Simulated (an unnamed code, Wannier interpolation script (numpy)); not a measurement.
# MnSe: Hall response under strain

How sensitive is the Hall response of MnSe to the lattice?

Calculated with the unnamed code; PBE with U = 4 eV on Mn, plane waves, spinors with spin–orbit coupling; Wannier interpolation.

The database entry behind the starting cell differs from later determinations by our own check (about 0.4 % short), so it need not match the best structure at ambient conditions.

## (1) Set-up

It takes space group Fm-3m (No. 225, cubic). The conventional cell has a = 5.440 Å, b = 5.440 Å, c = 5.440 Å, α = 90.00°, β = 90.00°, γ = 90.00°. Mn has 6 Se at 2.72 Å nearest. Se has 6 Mn at 2.72 Å nearest. Farther neighbours and most contacts between anions are not listed.

The cell is taken from the Crystallography Open Database. 

## (2) Self-consistent run, the unnamed code

Anomalous and spin Hall currents need spin–orbit coupling here, so the states are spinors from the start. The run fixes the density and the energy scale for the windows of the Wannier step. With the coupling on, the direction of the moments lowers the symmetry and decides which components may be finite. A path through the zone is solved too, as a test for the model.

Starting order: parallel moments, majority spin along (0.00, 0.00, 1.00).

Contents of input.yaml:

```yaml
crystal:
  lattice:
    - [0.0, 2.72, 2.72]
    - [2.72, 0.0, 2.72]
    - [2.72, 2.72, 0.0]
  atoms:
    - { symbol: Mn, position: [0.0, 0.0, 0.0], spin: 4.5, spin_axis: [0.0, 0.0, 1.0] }
    - { symbol: Se, position: [0.5, 0.5, 0.5] }
kpoints:
  mp_grid: { grid: [7, 7, 7] }
  band_path:
    path:
      - [0.0, 0.0, 0.0]
      - [0.5, 0.0, 0.5]
      - [0.625, 0.25, 0.625]
      - [0.375, 0.375, 0.75]
      - [0.0, 0.0, 0.0]
      - [0.5, 0.5, 0.5]
    npoints: 15
scf:
  occupations: { method: fermi_dirac, width: 0.05 }
  n_extra_bands: 9
  max_iter: 120
hamiltonian:
  xc: pbe
  pseudopotentials: { kind: nc_fr }
  hubbard: { sites: [{ species: Mn, l: d, u_eff: 4.0 }] }
magnetization:
  noncollinear: true
  spin_orbit: true
basis:
  ecutwfc: 1040.0
output:
  write_bands: true
  eigenvalues: true
checkpoint:
  write: ck
```

Started as:

```sh
$ dft run input.yaml --threads 2 --pin off --max-ram 5120MiB --backend cpu --events-out ev --progress --plain --runs-dir out
```

Numbers of over 12 decimals in the logs are rounded to 6 here.

Output:

```text
Warning: basis.ecutwfc = 1040 eV is below the records' recommended 1306.14654 eV, and the density's cutoff is lower with it unless basis.ecutrho_ratio is high enough to keep the records' density cutoff: compare with a run at a higher cutoff
scf.n_extra_bands = 9 over 31 filled bands (N_el = 31.0): the run solves 40 bands
Engine: dft, aarch64-unknown-linux-gnu
Pseudopotentials: kind: nc_fr
[...]
k-point 1: bands = [... 27 lower, 9.9660, 10.0870, 10.4391, 10.5726, 13.5260, 13.5570, 13.5838, 13.8519, ... 5 higher]
  k-point 2: bands = [... 27 lower, 9.3913, 9.5120, 10.8746, 11.0153, 13.7010, 13.9230, 13.9385, 14.5985, ... 5 higher]
  k-point 39: bands = [... 27 lower, 7.9217, 7.9691, 8.7487, 8.8741, 12.4823, 12.7380, 13.6721, 13.8652, ... 5 higher]
Occupation matrices written to <dir>
[key lines of the parts left out:]
SCF converged after 11 iterations
Magnetization: |M| = 4.9989 μB,  M = (+0.0000, -0.0000, +4.9989) μB
Free energy (F): -6261.847103 eV
Fermi energy:    11.686435 eV
```

The job ended after 61 s (2 threads of Arm Neoverse V1, shared host; peak memory 1.1 GiB).

Read from the output:

```
Fermi energy                      : 11.69 eV
gap, the smaller of mesh and path : 0.193 eV
magnetization                     : 4.999 μB
```

The run ends ferromagnetic, in the typed pattern.

The cutoff lies under the one recommended for these potentials, to save time; total energies need not be converged at it.

## (3) Overlaps and projections

The dense sums are done on a tight-binding model made from this coarse mesh. The frozen window covers the Fermi energy, where the model has to be best; the outer window reaches high to give the trial orbitals states to project on.

Trial orbitals: Mn 4s, Mn 3d, Se 4s and Se 4p (20 spinor functions). The windows are counted from 11.57 eV, midway between the highest filled and the lowest empty state of the run before: outer to 10.3 eV above it, frozen to 1.7 eV.

input.yaml, the sections that differ from step 2:

```yaml
kpoints:
  mp_grid: { grid: [7, 7, 7] }
checkpoint:
  read: ck
  post_process_only: true
output:
  wannier:
    kmesh: [5, 5, 5]
    projections:
      - { species: Mn, l: s, shell: 4 }
      - { species: Mn, l: d, shell: 3 }
      - { species: Se, l: s, shell: 4 }
      - { species: Se, l: p, shell: 4 }
    seedname: w
    disentanglement:
      window: [-2.94, 21.91]
      frozen_window: [-2.94, 13.31]
      conv_tol: 1.0e-07
      mix: 1.0
    minimise: true
    conv_tol: 1.0e-05
    max_iter: 1500
    write_tb: true
    ahc: { kmesh: [15, 15, 15], sigma_tolerance_s_per_cm: 50.0 }
# crystal, scf, hamiltonian, magnetization, basis: as in step 2
```

Output:

```text
[...]
davidson cushion auto → off  (block headroom 9 ≥ Hubbard manifold empty extent 5; pin scf.eigensolver.cushion to override)
Crystal: 2 atoms, lattice volume = 40.247 Å³
Basis set: ecut = 1040 eV, 3119 PW (Γ)
Bands: 40, of which v1, the nominal top of the filled ones, is band 31 counted from 1 (30 counted from 0)
Symmetry: 8 space group operations + 8 with time reversal
[...]
WARN: <dir> 1826 periodic images of 1686 elements of H(R) lie 4.88e-4 to 1.95e-3 Å beyond their element's nearest image, near the 9.77e-4 Å window within which an element is shared among its images; whether they share it moves the interpolated H(k) by 4.1e-2 eV (Frobenius norm, root mean square over the Brillouin zone); at the model's own mesh points H(k) does not change
WARN: <dir> the Wannier model cuts a band at 11.592838 eV, where the run's search finds none. The quantised σ there is wrong if the search missed it: check on a finer output.wannier.kmesh
[key lines of the parts left out:]
Magnetization: |M| = 4.9989 μB,  M = (+0.0000, -0.0000, +4.9989) μB
Free energy (F): -6261.847103 eV
Fermi energy:    11.686435 eV
```

It took 7.1 min on 2 threads; peak memory 1.2 GiB; 14 min of CPU time.

This step gave:

* gauge-invariant spread: 23.49 Å²
* total spread: 26.93 Å²
* line searches of the spread: 33
* subspace iterations: 22
* mean miss of frozen states between mesh points: 0.006984 eV

The run warns that some states missed the solver's threshold; the test on the path below shows whether that reached the model.

## (4) Sums over the zone

The Berry curvature peaks sharply where spin–orbit coupling splits states near the Fermi energy, so the sum is repeated on finer meshes, and a temperature smooths the occupation step.

A script picks the subspace from the projections, lowers the spread by a short descent, and takes spin and orbital operators from the orthonormalised projections. Pairs of states closer than 0.02 eV are damped in the spin and orbital sums (the key broadening serves the optics alone). Meshes are rounded to multiples of the Wannier mesh, and the results are averaged over the point group, which imposes its zeros and equalities. The tops of the windows are set anew from the energies on the Wannier mesh. Vectors are given as (σ_yz, σ_zx, σ_xy). The axis is that of the majority spin, which the programs print as a positive magnetization (up less down electrons); the magnetic moment of electrons points against their spin, so papers that count along it give the other sign.

Contents of berry.in:

```
seed = w
model = projections
fermi_energy = 11.57286
temperature = 100
threads = 2
moments = 0.000 -0.000 4.280  -0.000 -0.000 0.125
meshes = 25 25 25  55 55 55  80 80 80
reduce_mesh = true
outer_window = -2.94 21.85
frozen_window = -2.94 13.56
subspace_iterations = 15
spread_steps = 150
start = atomic
broadening = 0.1
plane = -0.5 -0.5 -0.0  1 0 0  0 1 0
plane_points = 61
tight_binding_limit = true
bands_file = bands.tsv
path = 0 0 0  0.5 0 0.5  0.625 0.25 0.625  0.375 0.375 0.75  0 0 0  0.5 0.5 0.5
check_window = 1.6
```

Started as:

```sh
$ python berry.py berry.in
```

Output:

```text
Wannier interpolation of Berry-phase quantities

 bands 48, functions 20, k-points 125 (5 5 5), neighbours 8
 states in the outer window: 24 to 29; frozen: 13 to 19
 subspace: Omega_I = 23.3903 A^2 after 15 iterations; least singular value of the projections 4.27e-01; spread descent 15 steps; share on the trial orbitals 0.9887
 total spread 28.7158 A^2
   n      centre (A)                     spread (A^2)
   1    0.0000    0.0000    0.0000     2.9151
   2    0.0000    0.0000    0.0000     3.5827
   3    0.0000    0.0000    0.0000     0.5939
   4    0.0000    0.0000    0.0000     0.7240
   5    0.0000    0.0000    0.0000     0.5815
   6    0.0000    0.0000    0.0000     1.0341
[...]
sums are averaged over 16 operations of the point group (8 with time reversal)

 bands on the path within 1.6 eV of the Fermi level: miss against the run's own, r.m.s. 103.0 meV, largest 355 meV (288 levels)
 model ready after 3 s

 anomalous Hall conductivity at the Fermi level (S/cm)
   mesh            T = 0: yz          zx          xy    |  T: yz          zx          xy       seconds   points summed
   25   25   25          0.0         0.0        -0.3  |         0.0         0.0        -0.3       6.7     15625
   55   55   55          0.0         0.0        -0.3  |         0.0         0.0        -0.3       6.8     15750
   80   80   80          0.0         0.0        -0.3  |         0.0         0.0        -0.3      18.6     43625
 mesh 25 25 25: spin Hall z:xy x:yz y:zx       0.2      -2.2      -2.3; orbital    -125.0    -124.3    -124.4; Nernst   0.000   0.000   0.000
 mesh 55 55 55: spin Hall z:xy x:yz y:zx       0.2      -2.2      -2.3; orbital    -125.0    -124.3    -124.4; Nernst   0.000   0.000   0.000
 mesh 80 80 80: spin Hall z:xy x:yz y:zx       0.2      -2.2      -2.3; orbital    -124.9    -124.3    -124.4; Nernst   0.000   0.000   0.000
 without the off-diagonal position elements, mesh 55 55 55, at T:         0.0         0.0        -0.3
 largest part removed by the averaging on the shifted mesh 25 25 25 (noise of model and mesh): ahc 0, shc 0, ohc 0

 at the Fermi level, T = 100 K: states below 13.003, density of states 0.018 /eV a cell
[...]
plasma energies xx yy zz (eV):    0.709    0.709    0.709
 spin moment of the model (muB):    0.000    0.000    4.966
 orbital moment about the atoms (muB):   0.0000   0.0000   0.0095
 spin Hall conductivity ((hbar/e) S/cm); rows current, columns field
   x         0.0        0.0        0.0
             0.0        0.0       -2.2
             0.0        2.3        0.0
   y         0.0        0.0        2.2
             0.0        0.0        0.0
            -2.3        0.0        0.0
   z         0.0        0.2        0.0
            -0.2        0.0        0.0
             0.0        0.0        0.0
 orbital (atom-centred) Hall conductivity ((hbar/e) S/cm); rows current, columns field
   x         0.0        0.0        0.0
             0.0        0.0     -124.3
             0.0      124.4        0.0
   y         0.0        0.0      124.3
             0.0        0.0        0.0
          -124.4        0.0        0.0
   z         0.0     -124.9        0.0
           124.9        0.0        0.0
             0.0        0.0        0.0
[...]
curvature map on 61 x 61 points: largest |Omega| x y z (A^2)        0.3        0.3        2.9

 done after 41 s
```

It took 42 s on 2 threads; peak memory 0.23 GiB.

The model misses the run's bands near the Fermi energy by more than 50 meV r.m.s. or 400 meV, so its sums are not taken as properties.

Numbers from this step:

- least singular value of the projections: 0.4272
- miss along the path near the Fermi energy, r.m.s.: 0.1030 eV
- miss along the path near the Fermi energy, largest: 0.3555 eV

## (5) SCF on spinors, the unnamed code

The cell is changed (axial strain +0.020, counted from the unstrained cell), and the chain is run anew.

Starting order: parallel moments, majority spin along (0.00, 0.00, 1.00).

The cell differs from the one that the last finished run ended in (a 3.847 → 3.867 Å, b 3.847 → 3.867 Å, c 3.847 → 3.809 Å, α 60.0 → 60.5°, β 60.0 → 60.5°, γ 60.0 → 59.0°).

input.yaml, the sections that differ from step 3:

```yaml
crystal:
  lattice:
    - [0.0, 2.69320132, 2.7744]
    - [2.69320132, 0.0, 2.7744]
    - [2.69320132, 2.69320132, 0.0]
  atoms:
    - { symbol: Mn, position: [0.0, 0.0, 0.0], spin: 4.5, spin_axis: [0.0, 0.0, 1.0] }
    - { symbol: Se, position: [0.5, 0.5, 0.5] }
kpoints:
  mp_grid: { grid: [7, 7, 7] }
  band_path:
    path:
      - [0.0, 0.0, 0.0]
      - [0.0, 0.5, 0.5]
      - [0.25, 0.75, 0.5]
      - [0.0, 0.5, 0.0]
      - [0.0, 0.0, 0.0]
      - [0.5, 0.5, 0.0]
    npoints: 15
output:
  write_bands: true
  eigenvalues: true
checkpoint:
  write: ck
# scf, hamiltonian, magnetization, basis: as in step 3
```

Started as:

```sh
$ dft run input.yaml --threads 2 --pin off --max-ram 5120MiB --backend cpu --events-out ev --progress --plain --runs-dir out
```

Output:

```text
[...]
Crystal: 2 atoms, lattice volume = 40.247 Å³
Basis set: ecut = 1040 eV, 3055 PW (Γ)
Bands: 40, of which v1, the nominal top of the filled ones, is band 31 counted from 1 (30 counted from 0)
[... 1 set-up line left out ...]
[...]
k-points: 40 of 343 (time reversal used)
[...]
k-point 1: bands = [... 27 lower, 9.9612, 10.0841, 10.4420, 10.5713, 13.5113, 13.5282, 13.5942, 13.8584, ... 5 higher]
  k-point 2: bands = [... 27 lower, 9.3869, 9.5064, 10.8664, 11.0221, 13.6944, 13.9015, 13.9570, 14.5984, ... 5 higher]
  k-point 39: bands = [... 27 lower, 7.9514, 7.9981, 8.8191, 8.9767, 12.6330, 12.7389, 13.7683, 13.8173, ... 5 higher]
Occupation matrices written to <dir>
[key lines of the parts left out:]
SCF converged after 11 iterations
Magnetization: |M| = 4.9989 μB,  M = (-0.0000, -0.0000, +4.9989) μB
Free energy (F): -6261.838504 eV
Fermi energy:    11.710463 eV
```

The job ended after 62 s (2 threads; peak memory 1.1 GiB; 2 min of CPU time).

This step gave:

```
Fermi energy                      : 11.71 eV
gap, the smaller of mesh and path : 0.092 eV
magnetization                     : 4.999 μB
```

The run ends ferromagnetic, in the typed pattern.

## (6) The Wannier set

The Wannier step is made anew for this run.

Trial orbitals: Mn 4s, Mn 3d, Se 4s and Se 4p (20 spinor functions). The windows are counted from 11.58 eV, midway between the highest filled and the lowest empty state of the run before: outer to 10.5 eV above it, frozen to 1.8 eV.

input.yaml, the sections that differ from step 5:

```yaml
kpoints:
  mp_grid: { grid: [7, 7, 7] }
checkpoint:
  read: ck
  post_process_only: true
output:
  wannier:
    kmesh: [5, 5, 5]
    projections:
      - { species: Mn, l: s, shell: 4 }
      - { species: Mn, l: d, shell: 3 }
      - { species: Se, l: s, shell: 4 }
      - { species: Se, l: p, shell: 4 }
    seedname: w
    disentanglement: { window: [-2.94, 22.05], frozen_window: [-2.94, 13.37] }
# crystal, scf, hamiltonian, magnetization, basis: as in step 5
```

Output:

```text
[...]
Crystal: 2 atoms, lattice volume = 40.247 Å³
Basis set: ecut = 1040 eV, 3055 PW (Γ)
Bands: 40, of which v1, the nominal top of the filled ones, is band 31 counted from 1 (30 counted from 0)
[... 1 set-up line left out ...]
[...]
k-points: 40 of 343 (time reversal used)
Projection manifold: j_resolved (fully-relativistic pseudo-atomic orbitals)
[...]
--- Band table (eV; the first three rows and the last of 40) ---
  k-point 0: bands = [... 27 lower, 10.3624, 10.5030, 10.5142, 10.5708, 12.6021, 13.2422, 13.2477, 13.4151, ... 5 higher]
  k-point 1: bands = [... 27 lower, 9.9612, 10.0841, 10.4420, 10.5713, 13.5113, 13.5282, 13.5942, 13.8584, ... 5 higher]
  k-point 2: bands = [... 27 lower, 9.3869, 9.5064, 10.8664, 11.0221, 13.6944, 13.9015, 13.9570, 14.5984, ... 5 higher]
  k-point 39: bands = [... 27 lower, 7.9514, 7.9981, 8.8191, 8.9767, 12.6330, 12.7389, 13.7683, 13.8173, ... 5 higher]
[key lines of the parts left out:]
Magnetization: |M| = 4.9989 μB,  M = (-0.0000, -0.0000, +4.9989) μB
Free energy (F): -6261.838504 eV
Fermi energy:    11.710463 eV
```

It took 63 s on 2 threads; peak memory 1.2 GiB.

The run warns that some states missed the solver's threshold; the test on the path below shows whether that reached the model.

The run wrote the overlaps, projections and energies for the next step.

## (7) Sums over the zone

The script again builds its own model from the overlaps and sums it.

Contents of berry.in:

```
seed = w
model = projections
fermi_energy = 11.57956
temperature = 100
threads = 2
moments = -0.000 -0.000 4.280  0.000 0.000 0.126
meshes = 25 25 25  55 55 55  80 80 80
reduce_mesh = true
outer_window = -2.94 21.29
frozen_window = -2.94 13.62
subspace_iterations = 15
spread_steps = 150
start = atomic
broadening = 0.2
plane = -0.5 -0.5 -0.0  1 0 0  0 1 0
plane_points = 61
tight_binding_limit = true
bands_file = bands.tsv
path = 0 0 0  0 0.5 0.5  0.25 0.75 0.5  0 0.5 0  0 0 0  0.5 0.5 0
check_window = 1.55
```

Started as:

```sh
$ python berry.py berry.in
```

Output:

```text
Wannier interpolation of Berry-phase quantities

 bands 47, functions 20, k-points 125 (5 5 5), neighbours 10
 states in the outer window: 23 to 28; frozen: 13 to 19
 subspace: Omega_I = 24.0736 A^2 after 15 iterations; least singular value of the projections 4.25e-01; spread descent 25 steps; share on the trial orbitals 0.9886
 total spread 29.5371 A^2
   n      centre (A)                     spread (A^2)
   1    0.0000    0.0000    0.0000     3.3806
   2    0.0000    0.0000    0.0000     3.5962
   3    0.0000    0.0000    0.0000     0.5936
   4    0.0000    0.0000    0.0000     0.7408
   5    0.0000    0.0000    0.0000     0.5813
   6    0.0000    0.0000    0.0000     1.0679
[...]
sums are averaged over 16 operations of the point group (8 with time reversal)

 bands on the path within 1.55 eV of the Fermi level: miss against the run's own, r.m.s. 63.1 meV, largest 342 meV (284 levels)
 model ready after 4 s

 anomalous Hall conductivity at the Fermi level (S/cm)
   mesh            T = 0: yz          zx          xy    |  T: yz          zx          xy       seconds   points summed
   25   25   25          0.0         0.0         0.0  |         0.0         0.0         0.0       6.5     15625
   55   55   55          0.0         0.0         0.0  |         0.0         0.0         0.0       6.8     15750
   80   80   80          0.0         0.0         0.0  |         0.0         0.0         0.0      17.9     43625
 mesh 25 25 25: spin Hall z:xy x:yz y:zx      -0.1      -3.1      -3.2; orbital    -118.1    -137.1    -120.8; Nernst   0.000   0.000   0.000
 mesh 55 55 55: spin Hall z:xy x:yz y:zx      -0.1      -3.1      -3.2; orbital    -118.1    -137.1    -120.8; Nernst   0.000   0.000   0.000
 mesh 80 80 80: spin Hall z:xy x:yz y:zx      -0.1      -3.1      -3.2; orbital    -118.1    -137.1    -120.8; Nernst   0.000   0.000   0.000
 without the off-diagonal position elements, mesh 55 55 55, at T:         0.0         0.0         0.0
 largest part removed by the averaging on the shifted mesh 25 25 25 (noise of model and mesh): ahc 0, shc 0, ohc 0

 at the Fermi level, T = 100 K: states below 13.000, density of states 0.000 /eV a cell
[...]
plasma energies xx yy zz (eV):    0.007    0.007    0.003
 spin moment of the model (muB):    0.000    0.000    4.965
 orbital moment about the atoms (muB):   0.0000   0.0000   0.0105
 spin Hall conductivity ((hbar/e) S/cm); rows current, columns field
   x         0.0        0.0        0.0
             0.0        0.0       -3.1
             0.0        3.2        0.0
   y         0.0        0.0        3.1
             0.0        0.0        0.0
            -3.2        0.0        0.0
   z         0.0       -0.1        0.0
             0.1        0.0        0.0
             0.0        0.0        0.0
 orbital (atom-centred) Hall conductivity ((hbar/e) S/cm); rows current, columns field
   x         0.0        0.0        0.0
             0.0        0.0     -137.1
             0.0      120.8        0.0
   y         0.0        0.0      137.1
             0.0        0.0        0.0
          -120.8        0.0        0.0
   z         0.0     -118.1        0.0
           118.1        0.0        0.0
             0.0        0.0        0.0
[...]
curvature map on 61 x 61 points: largest |Omega| x y z (A^2)        0.3        0.3        2.8

 done after 41 s
```

Wall time 41 s (2 threads); peak memory 0.26 GiB.

The model misses the run's bands near the Fermi energy by more than 50 meV r.m.s. or 400 meV, so its sums are not taken as properties.

Numbers from this step:

```
least singular value of the projections            : 0.4250
miss along the path near the Fermi energy, r.m.s.  : 0.06305 eV
miss along the path near the Fermi energy, largest : 0.3415 eV
```

## (8) What came out

* comparison: none obtained

Fewer than two runs gave values that stand (unstrained: the model missed its limits, axial strain +0.020: the model missed its limits, volume strain -0.060: the model missed its limits, axial strain +0.080: the model missed its limits and axial strain +0.040: the model missed its limits), so the series gives no comparison.

[Logs and program files are shortened in this print: banners, set-up blocks, solver, clock and traceback lines can be left out without a mark of their own.]

[Logs are printed without paths, hosts, clocks, repeated set-up lines and the standing remarks that a program may print on its own settings, such as how far it seeks lower states.]

[Hosts, paths, dates, database ids (printed as entryN), source tags and the programs' standing remarks are cut or masked in the printed files.]

[Where a cell is said to come from a database of computed structures, the database is the Materials Project.]

[Lattice constants of own cells that a recipe calls measured were typed without a cited source.]
